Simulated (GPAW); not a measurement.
# V: plasmons and their dispersion

Aim: the loss function of V against energy and momentum transfer, as electron energy-loss or inelastic X-ray scattering sees it.

Calculated with GPAW 26.7.0; DFT, PBE, plane-wave PAW (GPAW data sets), scalar-relativistic, RPA, finite momentum transfer.

## 1. Set-up

The structure is cubic, space group Im-3m (No. 229). The conventional cell has a = 3.029 Å, b = 3.029 Å, c = 3.029 Å, α = 90.00°, β = 90.00°, γ = 90.00°. V has 8 V at 2.62 Å nearest.

## 2. Ground state

First the ground state: is it a metal or has it a gap?

This step: DFT, PBE, plane-wave PAW (GPAW data sets), scalar-relativistic, ground state (GPAW 26.7.0).

Contents of gs.py:

```python
from ase import Atoms
from ase.dft.bandgap import bandgap
from gpaw import GPAW, PW, FermiDirac

atoms = Atoms(['V'],
              cell=[[-1.514350000000, 1.514350000000, 1.514350000000],
                    [1.514350000000, -1.514350000000, 1.514350000000],
                    [1.514350000000, 1.514350000000, -1.514350000000]],
              scaled_positions=[[0.000000000000, 0.000000000000, 0.000000000000]],
              pbc=[True, True, True])
atoms.calc = GPAW(mode=PW(500), xc='PBE', kpts={'size': (10, 10, 10), 'gamma': True},
                  occupations=FermiDirac(0.05), maxiter=150, txt='gs.txt')
print('energy (eV)', atoms.get_potential_energy())
print('Fermi level (eV)', atoms.calc.get_fermi_level())
print('valence electrons', atoms.calc.get_number_of_electrons())
print('gap (eV)', bandgap(atoms.calc, output=None)[0])
print('direct gap (eV)', bandgap(atoms.calc, direct=True, output=None)[0])
atoms.calc.write('gs.gpw')
```

Started as:

```
OMP_NUM_THREADS=1 python gs.py
```

Numbers of over 12 decimals in the logs are rounded to 6 here.

Log:

```text
__  _  _
 | _ |_)|_||  |
 |__||  | ||/\| - 26.7.0

Versions:
  Python: 3.12.14
  ASE:    3.29.0
  Numpy:  2.5.5
  Scipy:  1.18.1
  Libxc:  7.0.0

Input parameters:
  mode=PW(ecut=500.0),
  kpts=MonkhorstPack(size=(10, 10, 10), gamma=True),
  maxiter=150,
  occupations=Occupations(name='fermi-dirac', width=0.05, fixmagmom=False),
  xc=XC(name='PBE')

Diagonalizing LCAO Hamiltonian
Converting LCAO to pw mode

       V

[...]
| band index |      eig [eV] | occ [0-2] |
|          0 |       -54.686 |     2.000 |
|          1 |       -28.051 |     2.000 |
|          2 |       -28.051 |     2.000 |
[...]
|         10 |        35.925 |     0.000 |
|         11 |        35.925 |     0.000 |

No gap
No difference between direct/indirect transitions

--- standard output ---
energy (eV) -8.507594
Fermi level (eV) 9.112629
valence electrons 13.0
gap (eV) 0.0
direct gap (eV) 0.0
[key lines of the parts left out:]
Converged in 8 steps
Free energy:      -8.514382
dipole moment: (-3.668628, -3.668628, -3.668628)  # |e|*Ang
```

It took 4.8 s on 1 thread of Arm Neoverse V2, shared host; peak memory 0.12 GiB.

This run has no spin polarisation, although V can carry a moment.

This step gave:

| Quantity | Value |
| --- | --- |
| energy | -8.508 eV |
| Fermi energy | 9.113 eV |
| electrons | 13 |

There are states at the Fermi level within the smearing, so the occupations stay smeared.

## 3. Bands for the response

The response needs many more empty bands than the density does.

This step: DFT, PBE, plane-wave PAW (GPAW data sets), scalar-relativistic, bands at fixed density (GPAW 26.7.0).

Contents of nscf.py:

```python
from ase.dft.bandgap import bandgap
from gpaw import GPAW, FermiDirac

calc = GPAW('gs.gpw').fixed_density(kpts={'size': (20, 20, 20), 'gamma': True}, nbands=27, convergence={'bands': 21},
                                    occupations=FermiDirac(0.05), txt='nscf.txt')
print('gap (eV)', bandgap(calc, output=None)[0])
print('direct gap (eV)', bandgap(calc, direct=True, output=None)[0])
print('top band over the Fermi level (eV)', min(calc.get_eigenvalues(kpt=k)[20] for k in range(len(calc.get_ibz_k_points()))) - calc.get_fermi_level())
calc.write('full.gpw', mode='all')
```

Started as:

```
OMP_NUM_THREADS=1 python nscf.py
```

Log:

```text
Diagonalizing LCAO Hamiltonian
Converting LCAO to pw mode
convergence criteria:
- Maximum integral of absolute [eigenst]ate change: 4e-08 eV^2 / valence electron
maximum number of iterations: 150

SCF iterations
|iter     |      energy | eigst |  dens |
|iter:   1||             | +2.98 |       |
|iter:   2||             | +0.73 |       |
|iter:   3||             | -1.43 |       |
|iter:   4||             | -3.78 |       |
|iter:   5||             | -5.89 |       |
|iter:   6||             | -7.50c|       |
SCF steps: 6
  __  _  _
 | _ |_)|_||  |
 |__||  | ||/\| - 26.7.0

Versions:
  Python: 3.12.14
  ASE:    3.29.0
  Numpy:  2.5.5
  Scipy:  1.18.1
  Libxc:  7.0.0

Input parameters:
  mode=PW(ecut=500.0),
  convergence={'bands': 21},
  gpts=array([14, 14, 14]),
  kpts=MonkhorstPack(size=(20, 20, 20), gamma=True),
  maxiter=150,
  nbands=27,
  occupations=Occupations(name='fermi-dirac', width=0.05, fixmagmom=False),
  parallel={},
  xc=XC(name='PBE')

--- standard output ---
gap (eV) 0.0
direct gap (eV) 0.0
top band over the Fermi level (eV) 31.243118
```

Run time: 26 s. Hardware: 1 thread; peak memory 0.18 GiB.

## 4. Loss at finite momentum

The inverse dielectric function at finite momentum is what electrons and inelastic X-rays measure.

This step: DFT, PBE, plane-wave PAW (GPAW data sets), scalar-relativistic, RPA, finite momentum transfer (GPAW 26.7.0).

Contents of eels.py:

```python
import numpy as np
from gpaw.response.df import DielectricFunction

df = DielectricFunction('full.gpw', frequencies={'type': 'nonlinear', 'domega0': 0.03, 'omega2': 8},
                        ecut=50,
                        eta=0.15,
                        nbands=21,
                        txt='df.txt')
for i, q_c in enumerate([[0.0500000000, 0.0000000000, 0.0000000000], [0.1500000000, 0.0000000000, 0.0000000000], [0.2000000000, 0.0000000000, 0.0000000000], [0.3000000000, 0.0000000000, 0.0000000000], [0.3500000000, 0.0000000000, 0.0000000000], [0.4000000000, 0.0000000000, 0.0000000000]]):
    df.get_eels_spectrum(xc='RPA', q_c=np.array(q_c), filename=f'eels_{i}.csv')
```

Started as:

```
OMP_NUM_THREADS=1 python eels.py
```

Log:

```text
Using integrator: PointIntegrator
NonLinearFrequencyDescriptor(from 0.000 to 113.258 eV, 551 points)
Nonperiodic BCs:  [False False False]
Using integrator: PointIntegrator
NonLinearFrequencyDescriptor(from 0.000 to 113.258 eV, 551 points)
Nonperiodic BCs:  [False False False]
Using integrator: PointIntegrator

Calculating chi0 body with:
    Ground state adapter containing:
    Number of spins: 1
    Number of kpoints: 8000
    Number of irreducible kpoints: 256
    Number of completely occupied states: 5
    Number of partially occupied states: 8

    Linear response parametrization:
    q_c: [0.05, 0.0, 0.0]
    Number of frequency points: 551
    Planewave cutoff: 50.0
    Number of bands: 21
    Number of planewaves: 13
    Broadening (eta): 0.15

Integrating chi0 body.

Symmetries of q_c:
    Direct symmetries (Uq -> q): 4
    Indirect symmetries (TUq -> q): 0
In total 4 allowed symmetries.

2210 groups of equivalent kpoints. 72.375% reduction.

Integral kind: spectral function
```

Elapsed: 99 s, on 1 thread; peak memory 0.19 GiB.

Numbers from this step:

| Item | Value |
| --- | --- |
| centre of weight of the strongest loss peak in the window | 22.11 eV |

The loss function −Im 1/ε(q,E) has structure finer than the step of the table below, so its rows give means over 2 eV, whole bins alone (the curve runs from 0 to 31.1 eV). Peaks (eV: height): q = 0.15 Å⁻¹ 9.7: 1.07, 22.3: 2.42; q = 0.44 Å⁻¹ 9.7: 0.852, 22.3: 2.60; q = 0.59 Å⁻¹ 9.7: 0.714, 22.4: 2.50; q = 0.88 Å⁻¹ 9.5: 0.672, 22.3: 2.10; q = 1.03 Å⁻¹ 9.5: 0.681, 22.2: 1.82.

The momentum lies along (0.00, 0.71, 0.71); shown as far as the bands summed reach, 31 eV; sum at mesh points, not converged in k. Table of loss function −Im 1/ε(q,E) by energy loss; means over each step:

```tsv
energy loss (eV)	q = 0.15 Å⁻¹	q = 0.44 Å⁻¹	q = 0.59 Å⁻¹	q = 0.88 Å⁻¹	q = 1.03 Å⁻¹	q = 1.17 Å⁻¹
2	0.0372	0.0342	0.0340	0.0376	0.0415	0.0461
4	0.0370	0.0454	0.0522	0.0684	0.0767	0.0839
6	0.104	0.0910	0.0894	0.0922	0.0937	0.0927
8	0.161	0.225	0.252	0.248	0.232	0.217
10	0.604	0.568	0.549	0.538	0.522	0.497
12	0.475	0.443	0.428	0.420	0.403	0.374
14	0.553	0.537	0.510	0.405	0.380	0.360
16	0.701	0.707	0.687	0.605	0.530	0.470
18	0.982	0.937	0.921	0.815	0.753	0.677
20	1.71	1.40	1.24	1.07	1.01	0.950
22	2.17	2.17	2.07	1.73	1.51	1.29
24	1.80	1.71	1.61	1.34	1.22	1.08
26	0.885	0.811	0.838	0.848	0.827	0.748
28	0.380	0.472	0.515	0.593	0.620	0.595
30	0.249	0.341	0.368	0.407	0.444	0.436
```

## 5. Summary of results

| Quantity | Value |
| --- | --- |
| centre of weight of the strongest loss peak in the window (loss at finite momentum, q = 0.15 per Å) | 22.1 eV |

**Reading.** At q = 0.15 Å⁻¹ the loss function has distinct maxima near 9.7 eV, 15.8 eV, 20.9 eV and 22.3 eV. Loss at finite momentum: the centre of weight of the main loss peak, taken over the points above half height, moves from 22.1 eV at q = 0.15 Å⁻¹ to 22.4 eV at 1.17 Å⁻¹. Heights and fine structure depend on the k-mesh and the broadening typed. The window ends at 31 eV, and stronger loss can lie above it. 

[Machine, clock and banner lines and Python warnings are left out of the logs.]

[Logs are printed without paths, hosts, clocks, repeated set-up lines and the standing remarks that a program may print on its own settings, such as how far it seeks lower states.]

[Hosts, paths, dates, database ids (printed as entryN), source tags and the programs' standing remarks are cut or masked in the printed files.]
